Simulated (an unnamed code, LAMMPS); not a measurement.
**Structural relaxation of glassy 60SiO2-40Na2O (mol %) (195 atoms)**

Wanted: the relaxed structure of glassy 60SiO2-40Na2O (mol %) (195 atoms) and its electronic structure.

Calculated with the unnamed code; Kohn-Sham DFT, PBE, PAW (set soft_2), plane waves.

## Step 1: Set-up

The cell holds 195 atoms: 39 Si, 52 Na and 104 O. Its edges and angles: a = 13.299 Å, b = 13.299 Å, c = 13.299 Å, α = 90.0°, β = 90.0°, γ = 90.0°. 195 atoms (39 Si, 52 Na, 104 O) placed at random at 2.79 g/cm³, melted at 4000 K for 10 ps at fixed volume with the Morse and Coulomb pair potential with partial charges (Pedone, Malavasi, Menziani, Cormack and Segre, J. Phys. Chem. B 110, 11780 (2006)). Quenched from 4000 K to 300 K at 20 K/ps and fixed volume, held 5 ps.

Limits known from the start: The quench rate of 20 K/ps far exceeds what a furnace or splat quench reaches, so expect more defects and frozen-in strain than in a real sample. The network of bonds at the start is that of the classical potential that made the cell. The Brillouin zone is sampled at Γ only, in a cell whose shortest periodic width is 13 Å.

## Step 2: Single point at the start

A single point comes first, to see the forces before anything moves.

The input, input.yaml:

```yaml
crystal:
  lattice:
    - [13.2989, 0.0, 0.0]
    - [0.0, 13.2989, 0.0]
    - [0.0, 0.0, 13.2989]
  atoms:
    - { symbol: Si, position: [0.42628, 0.9427, 0.96951] }
    - { symbol: Si, position: [0.84905, 0.56085, 0.33456] }
    - { symbol: Si, position: [0.28891, 0.46726, 0.53254] }
    - { symbol: Si, position: [0.69544, 0.47517, 0.66532] }
    [... 185 atom lines left out ...]
    - { symbol: O, position: [0.49166, 0.41446, 0.82983] }
    - { symbol: O, position: [0.51226, 0.81733, 0.19972] }
    - { symbol: O, position: [0.88441, 0.32748, 0.87809] }
    - { symbol: O, position: [0.31277, 0.75711, 0.57151] }
    - { symbol: O, position: [0.25976, 0.33375, 0.91766] }
    - { symbol: O, position: [0.47508, 0.69345, 0.48866] }
kpoints:
  mp_grid: { grid: [1, 1, 1] }
hamiltonian:
  xc: pbe
scf:
  occupations: { method: fixed }
output:
  forces: true
  stress: true
  populations: true
  dos:
    method: { smearing: { sigma: 0.15 } }
    de: 0.1
    projected: { site_lists: { Na: [Na], O: [O], Si: [Si] } }
  eigenvalues: true
```

Started as:

```sh
> dft run input.yaml --threads 4 --pin off --max-ram 8192MiB --backend cpu --events-out ev --progress --plain --runs-dir out
```

It took 1.9 min on 4 threads of Arm Neoverse V1, shared host; peak memory 4.3 GiB.

Read from the output:

```
free energy                                      : -161275.4544 eV
free energy per atom                             : -827.0536 eV/atom
SCF cycles                                       : 10
pressure                                         : 10.83 GPa
r.m.s. force component                           : 1.345 eV/Å
longest force                                    : 5.392 eV/Å
Fermi energy                                     : 5.097 eV
gap (highest filled to lowest empty level) : 2.729 eV
spilling of the projection                       : 0.008835
```

The r.m.s. force component of 1.3 eV/Å and the pressure of 11 GPa set the starting point.

Neighbours are counted within 2.88 Å (O-Na), 2.12 Å (O-Si).

Length of the force by element and coordination:

```tsv
element	coordination	atoms	mean length of the force (eV/Å)	spread	least	most
Na	all	52	0.922	0.398	0.130	1.87
Na	4	19	0.987	0.389	0.130	1.66
Na	5	24	0.858	0.422	0.232	1.87
Na	6	7	0.924	0.234	0.599	1.28
Na	7	2	1.07	0.497	0.569	1.56
O	all	104	2.23	1.22	0.223	5.39
O	2	12	1.49	0.719	0.223	2.69
O	3	30	1.81	0.956	0.309	5.11
O	4	26	2.37	0.952	0.625	4.66
O	5	26	2.86	1.51	0.567	5.39
O	6	10	2.34	1.24	0.675	4.78
Si	all	39	2.77	0.974	0.885	5.29
```

## Step 3: Cell and atoms relaxed

The cell is relaxed with the atoms, since the starting lattice needn't suit this functional.

input.yaml, the sections that differ from step 2:

```yaml
output:
  forces: true
relax:
  f_tol: 0.03
  max_steps: 140
  cell: {}
# crystal, kpoints, hamiltonian, scf: as in step 2
```

Elapsed: 62 min, on 4 threads; peak memory 4.2 GiB.

The run stopped at its limit before the end that the input asks for; the steps made so far are sound.

Step by step (22 of 61):

```tsv
step	energy less that of the first step (eV)	largest force component (eV/Å)	pressure (GPa)	volume (Å³)
1	0.0000	4.6598	10.83	2352.05
4	-20.2722	0.4778	-0.29	2497.23
7	-21.8712	0.3406	-0.06	2524.25
10	-22.7430	0.1459	-0.01	2551.61
12	-22.9942	0.3753	-0.04	2565.61
15	-23.3454	0.1300	0.00	2576.81
18	-23.7553	0.3565	-0.02	2583.21
21	-24.2054	0.1933	-0.01	2583.80
24	-24.3020	0.1074	0.01	2585.56
27	-24.3535	0.0639	0.00	2587.55
30	-24.3984	0.0620	-0.03	2590.53
32	-24.4394	0.1422	-0.03	2590.63
35	-24.5427	0.1515	-0.02	2588.11
38	-24.6290	0.2359	0.01	2589.54
41	-24.6584	0.0665	-0.04	2592.80
44	-24.6691	0.0821	0.01	2594.83
47	-24.6797	0.0594	0.02	2596.66
50	-24.6858	0.0216	0.00	2598.61
52	-26.0638	0.1136	0.02	2642.51
55	-26.0411	0.0683	-0.08	2670.88
58	-26.1344	0.1263	0.02	2671.63
61	-26.3232	0.1420	-0.04	2675.58
```

Relaxation steps 40, 45, 47 were tried and not accepted.

```tsv
cell as run	before	after	change
a (Å)	13.299	14.050	+5.6 %
b (Å)	13.299	13.638	+2.5 %
c (Å)	13.299	13.974	+5.1 %
α (°)	90.00	89.06	-1.0 %
β (°)	90.00	88.13	-2.1 %
γ (°)	90.00	89.36	-0.7 %
volume (Å³/atom)	12.06	13.72	+13.8 %
```

The atoms that moved most (Å, as changes of fractional coordinates times the final cell):

```tsv
atom	dx	dy	dz	length
Na49	0.554	-1.774	1.275	2.253
Na80	1.079	0.830	1.614	2.112
Na45	-1.756	-0.922	0.661	2.091
Na79	0.975	1.717	0.047	1.975
Na72	-1.410	-1.210	0.274	1.878
Na91	-0.573	-0.324	1.744	1.864
Na83	1.665	-0.427	0.378	1.760
Na43	1.210	0.994	-0.531	1.654
```

The relaxation changed the energy by -135 meV/atom, and atoms moved by 0.76 Å r.m.s., 2.3 Å at most.

## Step 4: Structure statistics after relaxation

Bonds before and after, by the cutoffs listed below:

```tsv
pair	bonds before	bonds after	mean before (Å)	mean after (Å)	spread before (Å)	spread after (Å)
O-Na	273	250	2.472	2.453	0.231	0.204
O-Si	156	156	1.610	1.652	0.058	0.043
```

Density 2.45 g/cm³, 13.72 Å³ an atom.

g(r), total and by pair (bins of 0.2 Å):

```tsv
r (Å)	total	O-O	O-Na	O-Si	Na-Na	Na-Si	Si-Si
1.50	0.39	0.00	0.00	1.80	0.00	0.00	0.00
1.70	2.80	0.00	0.00	13.11	0.00	0.00	0.00
1.90	0.02	0.00	0.00	0.08	0.00	0.00	0.00
2.10	0.17	0.00	0.59	0.00	0.00	0.00	0.00
2.30	1.15	0.00	4.04	0.00	0.00	0.00	0.00
2.50	0.76	0.36	2.29	0.00	0.12	0.00	0.00
2.70	1.96	5.82	0.90	0.00	0.53	0.07	0.00
2.90	0.56	0.29	0.56	0.00	1.41	1.84	0.65
3.10	0.95	0.51	0.63	0.11	2.07	2.65	4.48
3.30	0.97	0.72	0.52	0.41	2.25	2.66	2.25
3.50	1.00	1.06	0.74	0.91	1.41	1.77	0.00
3.70	1.02	0.86	0.73	1.52	0.98	1.55	0.00
3.90	0.97	0.91	0.81	1.38	0.88	1.17	0.09
4.10	1.03	0.87	1.11	1.59	0.70	0.34	1.01
4.30	1.15	0.80	1.21	2.01	0.86	0.56	0.68
4.50	1.03	0.77	1.50	0.90	0.94	0.85	0.89
4.70	0.92	0.91	1.23	0.84	0.53	0.47	1.06
4.90	1.06	1.31	1.17	0.85	0.82	0.61	1.23
5.10	1.10	1.43	0.96	0.94	0.87	0.89	1.45
5.30	0.96	1.19	0.85	0.74	1.12	0.84	1.35
5.50	0.87	0.84	0.82	0.79	1.15	1.01	0.97
5.70	0.92	0.92	0.87	0.97	0.78	1.07	0.95
5.90	1.02	0.98	0.85	0.93	1.18	1.48	1.41
6.10	1.00	1.00	0.90	0.89	1.28	1.37	0.79
6.30	1.00	0.86	0.92	1.17	1.15	1.15	1.02
6.50	1.08	1.08	1.10	1.17	1.15	1.02	0.59
6.70	0.97	0.93	0.99	1.04	0.97	0.88	0.93
```

Bonds by pair of elements; cutoffs follow the first minimum of g(r), held within bounds set by covalent radii, and pairs that aren't listed don't count as bonded:

```tsv
pair A-B	cutoff (Å)	bonds	mean length (Å)	spread (Å)	shortest (Å)	B about A	A about B
O-Na	2.98	250	2.45	0.204	2.11	2.40	4.81
O-Si	2.12	156	1.65	0.043	1.55	1.5	4
```

How many atoms have how many bonded neighbours:

```tsv
element	mean	2	3	4	5	6
Na	4.81	0	3	18	17	14
O	3.90	4	30	46	20	4
Si	4	0	0	39	0	0
```

Bond angles, per cent of each kind in bins of 5°:

```tsv
angle (°)	O-Na-O	Na-O-Si	Na-O-Na	O-Si-O	Si-O-Si
55–60	4.2	0.0	1.2	0.0	0.0
60–65	7.6	0.0	1.2	0.0	0.0
65–70	3.4	0.0	4.3	0.0	0.0
70–75	3.0	1.2	9.8	0.0	0.0
75–80	3.4	1.6	11.8	0.0	0.0
80–85	4.8	8.4	13.3	0.0	0.0
85–90	6.6	9.9	8.6	0.0	0.0
90–95	7.8	12.7	8.2	0.0	0.0
95–100	8.8	9.3	3.9	2.6	0.0
100–105	6.8	8.7	3.1	16.2	0.0
105–110	6.4	6.5	3.1	41.0	0.0
110–115	4.8	9.3	5.1	25.2	0.0
115–120	6.0	5.9	2.4	12.4	1.9
120–125	3.2	5.9	3.5	2.6	3.9
125–130	4.0	5.3	2.4	0.0	11.5
130–135	5.6	3.4	2.8	0.0	13.5
135–140	2.0	2.2	3.5	0.0	9.6
140–145	2.8	2.5	3.9	0.0	25.0
145–150	2.2	3.1	2.0	0.0	11.5
150–155	2.2	0.9	0.8	0.0	5.8
155–160	1.2	1.9	1.6	0.0	9.6
160–165	1.0	0.9	0.8	0.0	5.8
165–170	1.0	0.0	2.4	0.0	1.9
170–175	0.2	0.6	0.4	0.0	0.0
175–180	0.4	0.0	0.0	0.0	0.0
```

Bond angles (no mean is given where the spread exceeds 20°):

```tsv
angle	count	mean (°)	spread (°)
O-Na-O	497	-	-
Na-O-Si	323	-	-
Na-O-Na	255	-	-
O-Si-O	234	109	5
Si-O-Si	52	142	11.6
```

Oxygen atoms by the number of network formers (Si, P, Ge, B, Al, As, Ga) bound to them:

```tsv
network formers bound to O	O atoms	per cent
0	0	0
1	52	50
2	52	50
```

Network units: each former by its oxygen neighbours and how many of them bridge to another former:

```tsv
former	O neighbours	bridging O	atoms
Si	4	1	2
Si	4	2	15
Si	4	3	16
Si	4	4	6
```

Bond length by coordination (bonds to H left out):

```tsv
element	coordination	atoms	mean bond length (Å)
Na	3	3	2.26
Na	4	18	2.39
Na	5	17	2.47
Na	6	14	2.51
O	2	4	1.65
O	3	30	1.97
O	4	46	2.15
O	5	20	2.28
O	6	4	2.38
```

Rings of the network by King's shortest-path rule, up to 12 atoms, one path for each pair of neighbours; H, halogens, alkali and alkaline-earth atoms are left out, and the last column divides by all other atoms, bonded or not:

```tsv
ring size (atoms)	rings	per network atom
8	1	0.007
10	2	0.014
12	4	0.028
```

For some of the pairs, g(r) has its first main peak near 2.7 Å (O-O), 2.3 Å (O-Na), 1.6 Å (O-Si), 3.3 Å (Na-Na), 3.2 Å (Na-Si) and 3.2 Å (Si-Si). With the cutoffs above, 35 % of Na atoms have 4, 44 % of O atoms have 4 and all Si atoms have 4 bonded neighbours. 50 % of the oxygens bridge two formers (Si) and 50 % are non-bridging. The commonest Si unit has 4 oxygens, 3 of them shared with other formers (16 of 39 atoms). Rings of 12 atoms are the most common (57 % of those counted); sizes run from 8 to 12, where the search stops.

## Step 5: Summary of results

| Property | Result |
| --- | --- |
| energy change in the relaxation | -135 meV/atom |
| r.m.s. displacement | 0.755 Å |
| largest displacement | 2.253 Å |
| wall time of the 2 DFT runs | 64 min |

What this shows: Relaxation lowers the energy by 135 meV/atom and moves atoms by 0.76 Å r.m.s. Displacements are taken in the final cell, so they leave out its strain. By the final cutoffs 81 of 429 bonded pairs parted and 58 joined. The relaxation stopped at its limit, so this isn't yet a minimum. The cell grew by 13.8 % in volume. First to last step the energy falls by 26.323 eV; the largest move, 2.25 Å, is that of Na49. The relaxation was not finished: the largest force component stood at 0.14 eV/Å. The O-Si bonds change most in mean length: from 1.610 Å (spread 0.058) to 1.652 Å (spread 0.043). With the cutoffs above, 35 % of Na atoms have 4, 44 % of O atoms have 4 and all Si atoms have 4 bonded neighbours. 50 % of the oxygens bridge two formers (Si) and 50 % are non-bridging.

**Limits.** The force components of 1.3 eV/Å r.m.s. reflect the temperature of the frame as well as the gap between the generating potential and DFT. The network of bonds at the start is that of the classical potential that made the cell; in DFT 81 of its 429 bonded pairs passed out of the cutoffs and 58 came within them. The pressure of 11 GPa is that of one thermal frame at a volume set beforehand, without the kinetic term.

[Logs are printed without paths, hosts, clocks, repeated set-up lines and the standing remarks that a program may print on its own settings, such as how far it seeks lower states.]

[Hosts, paths, dates, database ids (printed as entryN), source tags and the programs' standing remarks are cut or masked in the printed files.]
